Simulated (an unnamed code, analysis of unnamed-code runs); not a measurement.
**PV (split vacancy) in C (Fd-3m): charge-transition levels and formation energies**

Wanted: the transition levels of a complex in C (Fd-3m), from a cell of 64 host atoms with 2 C taken out and 1 P put in.

Main program and level: unnamed code; place-levels on PBE runs: charge-transition levels and formation energies with image-charge correction and potential alignment at the atomic sites.

**What experiment says.**

“Fermi level pinning by defects can explain the large reported carbon 1s binding energy variations in diamond” (2019, arxiv:1902.02958) quotes from earlier work for C, diamond (bulk crystal): band gap (band gap, experimental literature value) 5.5 eV [literature value quoted in passing in the introduction; temperature not stated].

Most raw output is cut from this account.

### Step 1. Set-up

The cell holds 63 atoms: 62 C and 1 P. Its edges and angles: a = 7.143 Å, b = 7.143 Å, c = 7.143 Å, α = 90.0°, β = 90.0°, γ = 90.0°. It derives from C (space group Fd-3m). Nearest the centre at fractional (0.438, 0.438, 0.562): P63 at 0.00 Å, C22 at 1.95 Å, C37 at 1.95 Å, C59 at 1.95 Å, C12 at 1.95 Å, C41 at 1.95 Å, C26 at 1.95 Å, C7 at 2.64 Å.

Coordinates:

```xyz
63
Lattice="7.1431 0.0000 0.0000 0.0000 7.1431 0.0000 0.0000 0.0000 7.1431" Properties=species:S:1:pos:R:3 pbc="T T T"
C     0.0000    0.0000    0.0000
C     0.0000    1.7858    1.7858
C     1.7858    0.0000    1.7858
C     1.7858    1.7858    0.0000
C     0.8929    0.8929    0.8929
C     0.8929    2.6787    2.6787
C     2.6787    0.8929    2.6787
C     2.6787    2.6787    0.8929
C     0.0000    0.0000    3.5716
C     0.0000    1.7858    5.3573
C     1.7858    0.0000    5.3573
C     1.7858    1.7858    3.5716
C     0.8929    0.8929    4.4645
C     0.8929    2.6787    6.2502
C     2.6787    0.8929    6.2502
C     0.0000    3.5716    0.0000
C     0.0000    5.3573    1.7858
C     1.7858    3.5716    1.7858
C     1.7858    5.3573    0.0000
C     0.8929    4.4645    0.8929
C     0.8929    6.2502    2.6787
C     2.6787    4.4645    2.6787
C     2.6787    6.2502    0.8929
C     0.0000    3.5716    3.5716
C     0.0000    5.3573    5.3573
C     1.7858    3.5716    5.3573
C     1.7858    5.3573    3.5716
C     0.8929    4.4645    4.4645
C     0.8929    6.2502    6.2502
C     2.6787    4.4645    6.2502
C     2.6787    6.2502    4.4645
C     3.5716    0.0000    0.0000
C     3.5716    1.7858    1.7858
C     5.3573    0.0000    1.7858
C     5.3573    1.7858    0.0000
C     4.4645    0.8929    0.8929
C     4.4645    2.6787    2.6787
C     6.2502    0.8929    2.6787
C     6.2502    2.6787    0.8929
C     3.5716    0.0000    3.5716
C     3.5716    1.7858    5.3573
C     5.3573    0.0000    5.3573
C     5.3573    1.7858    3.5716
C     4.4645    0.8929    4.4645
C     4.4645    2.6787    6.2502
C     6.2502    0.8929    6.2502
C     6.2502    2.6787    4.4645
C     3.5716    3.5716    0.0000
C     3.5716    5.3573    1.7858
C     5.3573    3.5716    1.7858
C     5.3573    5.3573    0.0000
C     4.4645    4.4645    0.8929
C     4.4645    6.2502    2.6787
C     6.2502    4.4645    2.6787
C     6.2502    6.2502    0.8929
C     3.5716    5.3573    5.3573
C     5.3573    3.5716    5.3573
C     5.3573    5.3573    3.5716
C     4.4645    4.4645    4.4645
C     4.4645    6.2502    6.2502
C     6.2502    4.4645    6.2502
C     6.2502    6.2502    4.4645
P     3.1251    3.1251    4.0180
```

Screening for the image-charge correction: ε∞ = 5.85, ε0 = 5.85, from a response run on this crystal (DFPT, PBE) at that run's own cell.

The cell's shortest repeat is 7.1 Å.

### Step 2. What was run first

A transition level is the Fermi level at which two charge states cost the same, so each charge needs its own total energy, at its own relaxed structure.

Each atom starts 0.05 Å or so off its site in a random direction: a symmetric start keeps its symmetry, and would miss off-centre moves and Jahn–Teller distortions. Forces are taken at the zone centre alone. The cell holds 1 electron more than the neutral one, with a uniform background that keeps it neutral on the whole.

The sampling was tested on the host first: at the k-points planned (1x1x1 Gamma-centred) its energy lies 0.091 eV an atom from the dense-mesh value, so the final energies take a denser sampling.

One of the inputs; charge, spin and start change from state to state.

Input file qm1.relax_smeared/input.yaml:

```yaml
crystal:
  lattice:
    - [3.57156236, 0.0, 0.0]
    - [0.0, 3.57156236, 0.0]
    - [0.0, 0.0, 3.57156236]
  atoms:
    - { symbol: C, position: [0.0, 0.0, 0.0] }
    - { symbol: C, position: [0.0, 0.5, 0.5] }
    - { symbol: C, position: [0.5, 0.0, 0.5] }
    - { symbol: C, position: [0.5, 0.5, 0.0] }
    - { symbol: C, position: [0.25, 0.25, 0.25] }
    - { symbol: C, position: [0.25, 0.75, 0.75] }
    - { symbol: C, position: [0.75, 0.25, 0.75] }
    - { symbol: C, position: [0.75, 0.75, 0.25] }
  supercell: [2, 2, 2]
  defects:
    - { vacancy: 56 }
    - { vacancy: 15 }
    - { interstitial: { symbol: P, position: [0.4375, 0.4375, 0.5625] } }
total_charge: -1
basis:
  ecutwfc: 420
  xc_grid: 2
hamiltonian:
  xc: pbe
kpoints:
  mp_grid: { grid: [1, 1, 1] }
scf:
  occupations: { method: fermi_dirac, width: 0.01 }
  max_iter: 80
output:
  forces: true
  charged_corrections:
    epsilon: 5.85
    static_epsilon: 5.85
    defect_position: [0.4375, 0.4375, 0.5625]
relax:
  f_tol: 0.01
  max_steps: 80
  random_displacement: { amplitude: 0.05, seed: 9287 }
checkpoint:
  write: "../qm1.relax_smeared.run"
  compress: false
  write_wavefunctions: true
  write_every: 100000
```

The run is started by

```
$ dft run input.yaml --threads 4 --pin off --max-ram 8478MiB --backend cpu --events-out ev --progress --plain --runs-dir out
```

The relaxed structure is kept and the sampling changed to a 2×2×2 shifted mesh.

The run of this state that the levels use, under PBE:

Input file qm1.point/input.yaml:

```yaml
crystal:
  checkpoint: "../qm1.relax_smeared.run"
  host: checkpoint
total_charge: -1
basis:
  ecutwfc: 420
  xc_grid: 2
hamiltonian:
  xc: pbe
kpoints:
  mp_grid: { grid: [2, 2, 2], shift: [0.5, 0.5, 0.5] }
scf:
  occupations: { method: fermi_dirac, width: 0.01 }
  max_iter: 80
output:
  forces: true
  eigenvalues: true
  charged_corrections:
    epsilon: 5.85
    static_epsilon: 5.85
    defect_position: [0.4375, 0.4375, 0.5625]
  eigenstates: { localisation: true }
  populations: true
  band_densities: [{ bands: [v1, v1] }, { bands: [c1, c1] }]
  write_density: true
  write_potential: true
  volumetric_format: npy
checkpoint:
  read: "../qm1.relax_smeared.run"
  write: "../qm1.point.run"
  compress: false
  write_wavefunctions: false
  write_every: 100000
```

Relaxations under PBE at the zone centre alone; times on 4 threads of Arm Neoverse V1, shared host:

| charge | moment (μB) | occupations | outcome | steps | largest displacement against the far atoms (Å) | time |
| --- | --- | --- | --- | --- | --- | --- |
| −1 | 0 | fermi-dirac | converged | 5 | 0.12 | 8.6 s |
| 0 | 1 | fermi-dirac | converged | 12 | 0.11 | 43 s |

Single points under PBE at a 2×2×2 shifted mesh; times on 4 threads of Arm Neoverse V1, shared host:

| charge | moment (μB) | occupations | outcome | time |
| --- | --- | --- | --- | --- |
| −1 | 0 | fermi-dirac | converged | 7.6 s |
| 0 | 1 | fermi-dirac | converged | 40 s |

Distances (Å) from the ideal centre to the nearest atoms after relaxation with PBE:

| charge | moment (μB) | 1. | 2. | 3. | 4. | 5. | 6. |
| --- | --- | --- | --- | --- | --- | --- | --- |
| −1 | 0 | P 0.01 | C 1.94 | C 1.94 | C 1.94 | C 1.94 | C 1.95 |
| 0 | 1 | P 0.01 | C 1.94 | C 1.94 | C 1.95 | C 1.95 | C 1.97 |

### Step 3. place-levels, PBE

A charged cell interacts with its images and the background, and its potential has another zero than the host's. place-levels removes the first by a point-charge model, screened by the static dielectric constant since the ions have relaxed around the charge, and the second by comparing potentials at atoms far from the defect.

The host is a run of the defect-free crystal in the same cutoffs, grids and k-points, so that basis and sampling errors cancel in part in the differences. The host is run in a cell of 8 atoms on a matching mesh. Its band edges are searched through the zone by a band path, so the gap is smaller than, or equal to, that on the mesh. Chemical potentials are energies per atom of C (diamond) and P (black phosphorus), run with the same functional and cutoff. Carbon is taken as diamond, which semilocal functionals can put about 0.1 eV an atom over graphite.

Input file levels.point.yaml:

```yaml
host:
  run: host.point.run
states: [qm1.point.run, q0_M1.point.run]
geometry_from:
  qm1.point.run: qm1.relax_smeared.run
  q0_M1.point.run: q0_M1.relax_smeared.run
chemical_potentials:
  C:
    energy: -250.807873
    dataset: <sha256 of the dataset>
  P:
    energy: -755.673589
    dataset: <sha256 of the dataset>
epsilon: 5.85
static_epsilon: 5.85
vertical:
  - { from: qm1.point.run, to: qm1.point_neutral.run }
```

The run is started by

```
$ dft place-levels levels.point.yaml -- --threads 4 --pin off --max-ram 8478MiB
```

Run time: 0.21 s. Hardware: 4 threads of Arm Neoverse V1, shared host.

Levels between the charges placed, in eV above the valence top:

|  | gap (eV) | (0/−1) |
| --- | --- | --- |
| PBE | 4.13 | 0.76 |

Corrections by state:

| charge | moment (μB) | image terms and alignment (eV) | band filling (eV) | ε used | over the lowest of its charge, as the program ranks them, band filling apart (eV) |
| --- | --- | --- | --- | --- | --- |
| 0 | 1.0 | 0.000 | - | - | 0.000 |
| −1 | 0.0 | 0.371 | - | 5.85 | 0.000 |

The charged structures listed were also run neutral, and place-levels reads from each pair, by the potential or the spins, how wide the charge is by which they differ; that can be the carrier of either run.

| charge | rms radius (Å) | spread where it is widest against the cell (Å) | wide from (Å) | reading |
| --- | --- | --- | --- | --- |
| −1 | 3.0 | 1.72 | 1.24 | wide |

The neutral runs of these pairs need not share the spin of the lowest neutral state, and very wide values only mean spread over the cell.

From the program's caveats on the states, each cut to its opening words:

- charge 0 (1 μB): its alignment with the host at atomic sites is doubtful: the mean over the far sites moves by +0.0604 eV from their farther parts to their nearer, more than [...]
- charge −1: it parts from the run at its places by a charge that spreads by about 1.7 Å along one vector (1.2 Å or more is wide), by its potential at epsilon 5.85, taken [...]

Chemical potentials of the elements' reference phases, run alike. Formation energy by charge state (elemental references; gap 4.13 eV):

| charge | at valence top (eV) | at conduction bottom (eV) | correction included (eV) |
| --- | --- | --- | --- |
| 0 | 5.27 | 5.27 | 0.00 |
| −1 | 6.04 | 1.91 | 0.37 |

Fermi level (eV), lowest formation energy (eV) and a bar from the least value:
```
     0.00       5.27 ##############################
     0.37       5.27 ##############################
     0.75       5.27 ##############################
     1.12       4.91 ###########################
     1.50       4.54 #######################
     1.87       4.16 ####################
     2.25       3.78 #################
     2.63       3.41 #############
     3.00       3.03 ##########
     3.38       2.66 #######
     3.75       2.28 ###
     4.13       1.91
```

### Step 4. Effect of the sampling

The relaxations' own energies give the levels at their sampling, for comparison.

Input file levels.relax_mesh.yaml:

```yaml
host:
  run: host.relax.run
states: [qm1.relax_smeared.run, q0_M1.relax_smeared.run]
chemical_potentials:
  C:
    energy: -250.807873
    dataset: <sha256 of the dataset>
  P:
    energy: -755.673589
    dataset: <sha256 of the dataset>
```

The run is started by

```
$ dft place-levels levels.relax_mesh.yaml -- --threads 4 --pin off --max-ram 8478MiB
```

Run time: 0.09 s. Hardware: 4 threads.

Levels between neighbouring charges, in eV above the valence top:

|  | gap (eV) | (0/−1) |
| --- | --- | --- |
| the zone centre alone | 4.11 | 1.25 |
| a 2×2×2 shifted mesh | 4.13 | 0.76 |

Going from the zone centre alone to a 2×2×2 shifted mesh moves the levels that carry no band-filling term by up to 0.49 eV and formation energies against the elements by up to 0.62 eV.

### Step 5. What came out

```yaml
gap_of_the_host: 4.13 eV (PBE)
level_0_minus_1: 0.76 eV above the valence top
lowest_of_the_charges_placed_just_above_the_valence_top_0p02_ev: 0
lowest_of_the_charges_placed_just_below_the_conduction_bottom_0p02_ev: −1
lowest_formation_energy_at_mid_gap_of_the_charges_run_elemental_references: 3.97 eV
```

In words: Of the charges placed (−1 and 0), the lowest changes at 0.76 eV (0/−1) above the valence top, in a gap of 4.13 eV. Charges above 0 and below −1 were not placed, so these runs say nothing of levels that involve them. States placed: 0 at 1 μB; −1 at 0 μB. Other spin states or structures, where not listed, weren't placed. P is taken at its element; compounds, which aren't counted here, bound the chemical potentials and would shift these formation energies. Going from the zone centre alone to a 2×2×2 shifted mesh moves the levels that carry no band-filling term by up to 0.49 eV and formation energies against the elements by up to 0.62 eV. The program doubts the alignment of potentials for at least one state, a sign that the cell is small. Keep in mind: the images are only 7.1 Å apart; PBE makes the gap too small and tends to spread out bound carriers; force components of up to 0.46 eV/Å remain in a run at the final settings.

Calculation against experiment:

```
                             quantity  measured              PBE
band gap (least gap of the host) (eV)       5.5  4.13 (-1.37 eV)
```

Measured values from arxiv:1902.02958 (2019).

**Verdict.** The band gap is off by -1.37 eV: a clear miss. Local and semilocal functionals usually give gaps below the measured ones. Zero-point and thermal motion shift the measured gap.

[Logs are printed without paths, hosts, clocks, repeated set-up lines and the standing remarks that a program may print on its own settings, such as how far it seeks lower states.]

[Hosts, paths, dates, database ids (printed as entryN), source tags and the programs' standing remarks are cut or masked in the printed files.]

[Where a table of states has a column of steps, it counts the stored structures, which are thinned; the runs took as many ionic steps or more.]

[A defect's name tells the site on which it was built; relaxed atoms can leave that site.]

[For some hosts the program warned that the k-mesh of the response run may be too coarse for force constants and the static dielectric constant; such warnings are not shown here.]
